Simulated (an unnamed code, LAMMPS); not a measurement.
# Glassy 67P2O5-33MgO (mol %) (80 atoms): cheaper and dearer calculations compared

Aim: see how far forces, energy, pressure and gap of glassy 67P2O5-33MgO (mol %) (80 atoms) move when the settings change, and what each change costs. A setting counts as converged where the r.m.s. difference of forces stays under 1 % of the r.m.s. force.

Calculated with the unnamed code; Kohn-Sham DFT, PBE, PAW (set soft_2), plane waves.

Most raw output is cut from this account.

### 1. Set-up

The cell holds 80 atoms: 20 P, 5 Mg and 55 O. Cell: a = 9.952 Å, b = 9.952 Å, c = 9.952 Å, α = 90.0°, β = 90.0°, γ = 90.0°. 80 atoms (20 P, 5 Mg, 55 O) placed at random at 2.73 g/cm³, melted at 4000 K for 10 ps at fixed volume with the Morse and Coulomb pair potential with partial charges (Pedone, Malavasi, Menziani, Cormack and Segre, J. Phys. Chem. B 110, 11780 (2006)). Quenched from 4000 K to 300 K at 25 K/ps and fixed volume, held 5 ps.

Limits known from the start: The quench rate of 25 K/ps far exceeds what a furnace or splat quench reaches, so expect more defects and frozen-in strain than in a real sample. The starting topology of bonds comes from the classical model, and needn't be the one that DFT or experiment would give. Sampling is at Γ alone, for a cell whose shortest periodic width is 10 Å.

### 2. How the cell was made

A classical potential makes the cell, at a small fraction of what the same run would cost in DFT.

This step: classical MD, Morse and Coulomb pair potential with partial charges (Pedone, Malavasi, Menziani, Cormack and Segre, J. Phys. Chem. B 110, 11780 (2006)) (LAMMPS 22 Jul 2025 - Update 4).

in.lmp reads:

```
# melt-quench of P20Mg5O55
units metal
atom_style charge
boundary p p p
region box block 0 9.9517 0 9.9517 0 9.9517
create_box 3 box
mass 1 30.9738   # P
mass 2 24.3050   # Mg
mass 3 15.9990   # O
create_atoms 1 random 20 317138 NULL overlap 1.5 maxtry 2000
create_atoms 2 random 5 317145 NULL overlap 1.5 maxtry 2000
create_atoms 3 random 55 317152 NULL overlap 1.5 maxtry 2000
pair_style hybrid/overlay pedone 5.5 coul/long 8.0
pair_coeff * * coul/long
pair_coeff 1 3 pedone 0.831326 2.585833 1.800790 1   # P-O
pair_coeff 2 3 pedone 0.038908 2.281000 2.586153 5   # Mg-O
pair_coeff 3 3 pedone 0.042395 1.379316 3.618701 22   # O-O
set type 1 charge 3
set type 2 charge 1.2
set type 3 charge -1.2
kspace_style pppm 1.0e-4
neigh_modify delay 0 every 1 check yes
thermo_style custom step time temp pe press density
thermo_modify norm yes
timestep 0.002
thermo 100
min_style cg
minimize 1e-4 1e-4 200 2000
reset_timestep 0
velocity all create 4000 317139 mom yes dist gaussian
fix lim all nve/limit 0.05
fix lan all langevin 4000 4000 0.2 317140 zero yes
thermo 500
run 1000 post no
# [... 7 lines left out ...]
fix md all nvt temp 4000 300 0.2
run 74000 post no
unfix md
thermo 1250
fix md all nvt temp 300 300 0.2
run 2500 post no
unfix md
write_dump all custom glass.dump id type xs ys zs modify sort id
```

Started as:

```
lmp -in in.lmp -log none -nocite
```

### 3. Plane-wave single point

The first run fixes the reference, at a cutoff of 420 eV.

input.yaml reads:

```yaml
crystal:
  lattice:
    - [9.9517, 0.0, 0.0]
    - [0.0, 9.9517, 0.0]
    - [0.0, 0.0, 9.9517]
  atoms:
    - { symbol: P, position: [0.95942, 0.76997, 0.27849] }
    - { symbol: P, position: [0.25233, 0.99168, 0.89628] }
    - { symbol: P, position: [0.60551, 0.84707, 0.82597] }
    - { symbol: P, position: [0.836, 0.38136, 0.0528] }
    - { symbol: P, position: [0.65992, 0.13815, 0.94202] }
    - { symbol: P, position: [0.17945, 0.16335, 0.34894] }
    - { symbol: P, position: [0.90386, 0.30759, 0.35075] }
    - { symbol: P, position: [0.30434, 0.55292, 0.44411] }
[... 68 atom lines left out ...]
    - { symbol: O, position: [0.8361, 0.17968, 0.41011] }
    - { symbol: O, position: [0.62895, 0.36685, 0.37054] }
    - { symbol: O, position: [0.50991, 0.51445, 0.20158] }
    - { symbol: O, position: [0.07316, 0.26527, 0.69132] }
kpoints:
  mp_grid: { grid: [1, 1, 1] }
hamiltonian:
  xc: pbe
scf:
  occupations: { method: fermi_dirac, width: 0.05 }
output:
  forces: true
  stress: true
  populations: true
  dos:
    method: { smearing: { sigma: 0.08 } }
    de: 0.1
    projected: { site_lists: { Mg: [Mg], O: [O], P: [P] } }
  eigenvalues: true
  write_density: true
  write_potential: true
  volumetric_format: npy
  elf: true
```

Started as:

```
dft run input.yaml --threads 4 --pin off --max-ram 8192MiB --backend cpu --events-out ev --progress --plain --runs-dir out
```

Run time: 18 s. Hardware: 4 threads of Arm Neoverse V1, shared host; peak memory 1.2 GiB; 65 s of CPU time.

Numbers from this run:

| Property | Result |
| --- | --- |
| free energy | -55961.0801 eV |
| free energy per atom | -699.5135 eV/atom |
| SCF cycles | 10 |
| pressure | 3.464 GPa |
| r.m.s. force component | 1.541 eV/Å |
| longest force | 6.482 eV/Å |
| Fermi energy | 5.811 eV |
| gap (highest filled to lowest empty level) | 1.863 eV |
| spilling of the projection | 0.01666 |

The r.m.s. force component of 1.5 eV/Å and the pressure of 3.5 GPa set the scale for the differences below.

### 4. Functional r2SCAN (500 eV)

The meta-GGA r2SCAN uses the kinetic energy density as well as the density and its gradient. Besides, the cutoff goes from 420 to 500 eV.

This step: Kohn-Sham DFT, r2SCAN, PAW (set soft_2), plane waves (unnamed code).

input.yaml, the sections that differ from step 3:

```yaml
hamiltonian:
  xc: r2scan
output:
  forces: true
  stress: true
  populations: true
  dos:
    method: { smearing: { sigma: 0.15 } }
    de: 0.1
    projected: { site_lists: { Mg: [Mg], O: [O], P: [P] } }
  eigenvalues: true
# crystal, kpoints, scf: as in step 3
```

Wall time 43 s (4 threads); peak memory 2.5 GiB; 2.7 min of CPU time.

Forces differ from the reference by 237 meV/Å r.m.s., 15 % of their size; the pressure by -6.2 GPa and the gap by +0.64 eV. It took 43 s and 10 cycles; the reference's time can't be set against it, since the two runs asked for unlike analyses.

### 5. Cutoff 500 eV

A higher cutoff tests whether the basis of the reference is converged. It goes from 420 to 500 eV.

This step: Kohn-Sham DFT, PBE, PAW (set soft_2), plane waves (unnamed code).

Edit input.yaml of step 4 so:

```diff
@@ -10,3 +10,3 @@
 hamiltonian:
-  xc: r2scan
+  xc: pbe
 scf:
@@ -22 +22,3 @@
   eigenvalues: true
+basis:
+  ecutwfc: "500 eV"
```

It took 20 s on 4 threads; peak memory 1.4 GiB.

Forces differ from the reference by 1.1 meV/Å r.m.s., 0.069 % of their size, well within a tolerance of 1 %; the energy by -3.5 meV/atom.

### 6. Functional PBE0

PBE0 mixes in a quarter of exact exchange at all ranges.

This step: Kohn-Sham DFT, PBE0, PAW (set soft_2), plane waves (unnamed code).

Edit input.yaml of step 5 so:

```diff
@@ -10,3 +10,3 @@
 hamiltonian:
-  xc: pbe
+  xc: pbe0
 scf:
@@ -22,3 +22 @@
   eigenvalues: true
-basis:
-  ecutwfc: "500 eV"
```

Run time: 3.3 min. Hardware: 4 threads; peak memory 2.7 GiB.

The program notes that the exchange threshold is loose for the stress and the SCF threshold is loose for the stress.

Forces differ from the reference by 329 meV/Å r.m.s., 21 % of their size; the pressure by -6.8 GPa and the gap by +2.6 eV. It took 3.3 min and 18 cycles; the reference's time can't be set against it, since the two runs asked for unlike analyses.

### 7. Functional HSE06

HSE06 mixes in a quarter of exact exchange at short range, which counters self-interaction, at a higher cost.

This step: Kohn-Sham DFT, HSE06, PAW (set soft_2), plane waves (unnamed code).

Edit input.yaml of step 6 so:

```diff
@@ -10,3 +10,3 @@
 hamiltonian:
-  xc: pbe0
+  xc: hse06
 scf:
```

Wall time 3.4 min (4 threads); peak memory 2.7 GiB; 13 min of CPU time.

Forces differ from the reference by 325 meV/Å r.m.s., 21 % of their size; the pressure by -6.8 GPa and the gap by +1.8 eV. It took 3.4 min and 17 cycles; the reference's time can't be set against it, since the two runs asked for unlike analyses.

The run gave:

```
free energy                                      : -55965.6874 eV
free energy per atom                             : -699.5711 eV/atom
SCF cycles                                       : 17
pressure                                         : -3.287 GPa
r.m.s. force component                           : 1.57 eV/Å
longest force                                    : 6.711 eV/Å
Fermi energy                                     : 5.476 eV
gap (highest filled to lowest empty level) : 3.665 eV
spilling of the projection                       : 0.01671
```

Length of the force by element and coordination:

| element | coordination | atoms | mean length of the force (eV/Å) | spread | least | most |
| --- | --- | --- | --- | --- | --- | --- |
| Mg | all | 5 | 1.57 | 0.419 | 0.813 | 2.00 |
| Mg | 4 | 1 | 0.813 | 0 | 0.813 | 0.813 |
| Mg | 5 | 3 | 1.79 | 0.226 | 1.48 | 2.00 |
| Mg | 6 | 1 | 1.68 | 0 | 1.68 | 1.68 |
| O | all | 55 | 1.91 | 1.03 | 0.433 | 6.44 |
| O | 1 | 8 | 1.45 | 0.407 | 0.843 | 2.20 |
| O | 2 | 42 | 1.98 | 1.11 | 0.433 | 6.44 |
| O | 3 | 5 | 2.05 | 0.862 | 0.822 | 3.49 |
| P | all | 20 | 3.66 | 1.62 | 1.17 | 6.71 |
| P | 4 | 18 | 3.86 | 1.57 | 1.53 | 6.71 |
| P | 5 | 2 | 1.85 | 0.675 | 1.17 | 2.52 |

Density of states as counts of states in windows of 1 eV (from the Fermi level), total and the larger projections:

| from (eV) | to (eV) | total | O p | P p | O s |
| --- | --- | --- | --- | --- | --- |
| -14 | -13 | 13.3 | 9.0 | 3.2 | 0.5 |
| -13 | -12 | 9.5 | 6.6 | 2.5 | 0.2 |
| -12 | -11 | 2.5 | 1.8 | 0.4 | 0.2 |
| -11 | -10 | 10.1 | 7.3 | 1.0 | 1.0 |
| -10 | -9 | 26.2 | 20.4 | 2.5 | 2.2 |
| -9 | -8 | 34.8 | 28.9 | 2.5 | 2.2 |
| -8 | -7 | 37.0 | 32.3 | 1.8 | 1.6 |
| -7 | -6 | 41.1 | 37.0 | 1.5 | 1.3 |
| -6 | -5 | 39.7 | 36.4 | 1.3 | 0.9 |
| -5 | -4 | 41.4 | 38.9 | 1.0 | 0.5 |
| -4 | -3 | 28.2 | 26.7 | 0.7 | 0.2 |
| -3 | -2 | 16.7 | 16.0 | 0.3 | 0.1 |
| -2 | -1 | 3.0 | 2.9 | 0.0 | 0.0 |
| -1 | 1 | 0.0 | 0.0 | 0.0 | 0.0 |
| 1 | 2 | 1.8 | 0.2 | 0.3 | 0.4 |
| 2 | 3 | 2.6 | 0.4 | 0.5 | 0.5 |
| 3 | 4 | 5.7 | 0.9 | 1.2 | 1.0 |
| 4 | 5 | 9.5 | 1.3 | 3.0 | 1.4 |

Between -26 and -14 eV lie 112 more states.

The stored curve holds about 415 of the 480 electrons; the rest, give or take the few that broadening carries across the Fermi level, lie in deeper levels below its range.

The levels nearest the highest filled one (over half full), pooled over k-points and spins:

| level less the highest filled one (eV) | occupation |
| --- | --- |
| -0.877 | 2 |
| -0.671 | 2 |
| -0.602 | 2 |
| -0.554 | 2 |
| -0.198 | 2 |
| 0 | 2 |
| 3.66 | 0 |
| 4.52 | 0 |
| 4.89 | 0 |
| 5.39 | 0 |
| 5.58 | 0 |
| 5.98 | 0 |

### 8. Another try, on a changed input

A doubtful change is made on purpose, to see how the program answers.

This step: Kohn-Sham DFT, PBE, PAW (set soft_2), plane waves (unnamed code).

input.yaml reads:

```yaml
crystal:
  lattice:
    - [18.80598723, 0.0, 0.0]
    - [0.0, 18.80598723, 0.0]
    - [0.0, 0.0, 18.80598723]
  atoms:
    [... the 80 atom lines of step 3 ...]
kpoints:
  mp_grid: { grid: [1, 1, 1] }
hamiltonian:
  xc: pbe
scf:
  occupations: { method: fermi_dirac, width: 0.05 }
  max_iter: 50
output:
  forces: true
```

The job ended after 2.5 min (4 threads; peak memory 5.9 GiB; 9.8 min of CPU time).

The run converged on the changed input; its numbers don't describe the system as set up.

The fault in the input: a lattice typed in bohr (crystal.lattice). The fix is to type the lattice in Å.

How far it lies from the reference, the plane-wave single point:

```
r.m.s. difference of force components : 1825 meV/Å
longest difference of force vectors   : 7565 meV/Å
force difference over r.m.s. force    : 118.4 %
```

### 9. All settings compared

Differences are against the plane-wave reference (Kohn-Sham DFT, PBE, PAW (set soft_2), plane waves), whose r.m.s. force component is 1.54 eV/Å. Energies are set beside the reference only for runs with its functional, potentials and electron count. The program adds a Pulay correction for the finite basis to its stress, so pressure follows the cutoff otherwise than in a code without one. Times are for 4 threads of Arm Neoverse V1, shared host. The reference's time includes ELF and grids, which some other runs skip.

| run | Δ force, r.m.s. (meV/Å) | share of r.m.s. force (%) | Δ energy (meV/atom) | Δ pressure (GPa) | Δ gap (eV) | cycles | time | host memory (GiB) |
| --- | --- | --- | --- | --- | --- | --- | --- | --- |
| reference | - | - | - | - | - | 10 | 18 s | 1.2 |
| functional r2SCAN (500 eV) | 237 | 15.4 | - | -6.15 | 0.638 | 10 | 43 s | 2.5 |
| cutoff 500 eV | 1.07 | 0.0694 | -3.48 | 0.0196 | 0.001 | 10 | 20 s | 1.4 |
| functional PBE0 | 329 | 21.3 | - | -6.84 | 2.59 | 18 | 3.3 min | 2.7 |
| functional HSE06 | 325 | 21.1 | - | -6.75 | 1.80 | 17 | 3.4 min | 2.7 |

### 10. What the reference run shows

The comparisons rest on this run, so its electronic structure is set out here.

Neighbours are counted within 1.93 Å (O-P), 2.75 Å (O-Mg).

Length of the force by element and coordination:

| element | coordination | atoms | mean length of the force (eV/Å) | spread | least | most |
| --- | --- | --- | --- | --- | --- | --- |
| Mg | all | 5 | 1.51 | 0.461 | 0.666 | 1.98 |
| Mg | 4 | 1 | 0.666 | 0 | 0.666 | 0.666 |
| Mg | 5 | 3 | 1.72 | 0.243 | 1.40 | 1.98 |
| Mg | 6 | 1 | 1.70 | 0 | 1.70 | 1.70 |
| O | all | 55 | 1.94 | 1.11 | 0.362 | 6.48 |
| O | 1 | 8 | 1.01 | 0.431 | 0.362 | 1.61 |
| O | 2 | 42 | 2.01 | 1.12 | 0.486 | 6.48 |
| O | 3 | 5 | 2.79 | 0.859 | 1.54 | 4.19 |
| P | all | 20 | 3.43 | 1.54 | 1.12 | 6.39 |
| P | 4 | 18 | 3.61 | 1.50 | 1.31 | 6.39 |
| P | 5 | 2 | 1.80 | 0.68 | 1.12 | 2.48 |

Löwdin charges by element and coordination (they lack the spilled electrons, 0.100 e an atom on average):

| element | coordination | atoms | mean charge (e) | spread | least | most |
| --- | --- | --- | --- | --- | --- | --- |
| Mg | all | 5 | 1.64 | 0.0035 | 1.63 | 1.64 |
| Mg | 4 | 1 | 1.64 | 0 | 1.64 | 1.64 |
| Mg | 5 | 3 | 1.64 | 0.0038 | 1.63 | 1.64 |
| Mg | 6 | 1 | 1.64 | 0 | 1.64 | 1.64 |
| O | all | 55 | -0.816 | 0.0994 | -0.986 | -0.679 |
| O | 1 | 8 | -0.839 | 0.0579 | -0.910 | -0.750 |
| O | 2 | 42 | -0.794 | 0.0956 | -0.985 | -0.679 |
| O | 3 | 5 | -0.962 | 0.0137 | -0.986 | -0.947 |
| P | all | 20 | 2.23 | 0.0346 | 2.17 | 2.30 |
| P | 4 | 18 | 2.24 | 0.0323 | 2.18 | 2.30 |
| P | 5 | 2 | 2.21 | 0.0426 | 2.17 | 2.25 |

States in the cell by windows of 1 eV, zero at the Fermi level; the larger projections on atomic orbitals stand beside the total:

| from (eV) | to (eV) | total | O p | P p | O s |
| --- | --- | --- | --- | --- | --- |
| -18 | -17 | 0.0 | 0.0 | 0.0 | 0.0 |
| -17 | -16 | 1.4 | 0.8 | 0.2 | 0.2 |
| -16 | -15 | 6.6 | 3.7 | 0.8 | 0.9 |
| -15 | -14 | 6.0 | 3.6 | 0.9 | 0.7 |
| -14 | -13 | 8.4 | 5.3 | 1.5 | 0.8 |
| -13 | -12 | 14.0 | 9.2 | 3.2 | 0.7 |
| -12 | -11 | 10.8 | 7.4 | 2.8 | 0.2 |
| -11 | -10 | 3.4 | 2.3 | 0.8 | 0.1 |
| -10 | -9 | 9.4 | 6.8 | 0.9 | 1.0 |
| -9 | -8 | 22.4 | 17.0 | 2.3 | 2.1 |
| -8 | -7 | 34.4 | 27.8 | 2.7 | 2.5 |
| -7 | -6 | 41.1 | 35.5 | 2.2 | 2.0 |
| -6 | -5 | 42.3 | 37.7 | 1.7 | 1.5 |
| -5 | -4 | 42.7 | 39.0 | 1.5 | 1.0 |
| -4 | -3 | 42.9 | 40.2 | 1.1 | 0.6 |
| -3 | -2 | 28.8 | 27.3 | 0.7 | 0.2 |
| -2 | -1 | 14.2 | 13.6 | 0.2 | 0.1 |
| -1 | 0 | 1.3 | 1.3 | 0.0 | 0.0 |
| 0 | 1 | 2.0 | 0.3 | 0.3 | 0.4 |
| 1 | 2 | 2.5 | 0.4 | 0.4 | 0.5 |
| 2 | 3 | 5.6 | 1.0 | 1.1 | 1.0 |
| 3 | 4 | 11.0 | 1.7 | 3.5 | 1.7 |
| 4 | 5 | 14.4 | 2.0 | 4.8 | 1.9 |

The curve was stored every 0.10 eV, coarse against its broadening of 0.08 eV, so these counts are rough.

Between -26 and -18 eV lie 110 more states.

The stored curve holds about 440 of the 480 electrons; the rest, give or take the few that broadening carries across the Fermi level, lie in deeper levels below its range.

The levels nearest the highest filled one (over half full), pooled over k-points and spins:

| level less the highest filled one (eV) | occupation |
| --- | --- |
| -0.852 | 2 |
| -0.668 | 2 |
| -0.613 | 2 |
| -0.547 | 2 |
| -0.232 | 2 |
| 0 | 2 |
| 1.86 | 0 |
| 2.66 | 0 |
| 3.02 | 0 |
| 3.48 | 0 |
| 3.66 | 0 |
| 4.10 | 0 |

Valence density in the bc plane at fractional x = 0.252, with atoms of P and Mg and O within 0.2 Å of it. It is the smooth field of the valence electrons, not physical close to the nuclei.

Values in e/Å³, 13 rows by 16 columns, each cell a mean:
```
 1  2  1  0  0  0  0  1  1  0  0  0  0  3  3  1
 0  0  0  0  0  0  1  4  2  0  0  0  0  0  1  0
 0  0  0  0  0  0  1  3  2  0  0  0  0  0  0  1
 0  0  0  0  0  1  0  0  0  0  0  0  0  0  0  0
 0  0  0  0  1 15  4  0  0  0  0  0  0  0  0  0
 0  0  0  1  0  2  1  1  1  0  0  0  0  1  0  0
 0  0  3  5  1  0  0  1  2  1  0  0  0  0  0  0
 0  0  2  2  0  0  0  0  1  1  1  0  0  0  0  0
 0  0  1  1  0  0  0  0  1  4  4  0  0  0  0  0
 0  0  2  3  1  0  0  0  0  2  2  1  0  0  0  0
 0  0  2  4  1  0  0  0  0  0  1  0  1  0  0  0
 0  0  0  0  0  0  0  0  1  4  2  1  0  0  0  0
 1  2  1  0  0  1  1  0  1  3  2  0  0  1  1  0
```
Columns run along b (10.0 Å), rows up along c (10.0 Å). Atoms in or near the plane, at fractional coordinates: P at (0.99, 0.90), P at (0.70, 0.18), Mg at (0.34, 0.64), O at (0.48, 0.84), O at (0.61, 0.31), O at (0.19, 0.22), O at (0.60, 0.07), O at (0.19, 0.47).

ELF in the bc plane at fractional x = 0.252, with atoms of P and Mg and O within 0.2 Å of it. It is the smooth field of the valence electrons, not physical close to the nuclei.

Ten even steps from '0' (0.00) to '9' (0.84), each cell a mean:
```
5999940277644434454104998884
1677620022136874100015999971
0132100000269898410004677630
2321000001598589720001222343
4221000001699899730000001355
2100000000269997510000001344
1000000001113432100000000123
0000000034420000000002332100
0000000143430232000014776410
0002453124413775200015898730
0037999610027987411003798730
0059989961047999632101576410
0048847971025897432100121000
1126988850002552343100000000
3224787520001225898520000002
4333344210000038879840000002
2224787520000059858841110001
0027989861000048999833432000
0038848972000002466214653100
0027989840000002343003653000
0003676301210058888424421000
0232111136741179879843111100
3788510389973279779721367630
4999830499875358999402799962
```
Columns run along b (10.0 Å), rows up along c (10.0 Å). Atoms in or near the plane, at fractional coordinates: P at (0.99, 0.90), P at (0.70, 0.18), Mg at (0.34, 0.64), O at (0.48, 0.84), O at (0.61, 0.31), O at (0.19, 0.22), O at (0.60, 0.07), O at (0.19, 0.47).

Mean Löwdin charges: Mg +1.64, O -0.82, P +2.23 e (they miss 1.7 % of the electrons, so they add up to more than the cell's charge).

(Part 1 of 2 ends here.)

[Logs are printed without paths, hosts, clocks, repeated set-up lines and the standing remarks that a program may print on its own settings, such as how far it seeks lower states.]

[Hosts, paths, dates, database ids (printed as entryN), source tags and the programs' standing remarks are cut or masked in the printed files.]
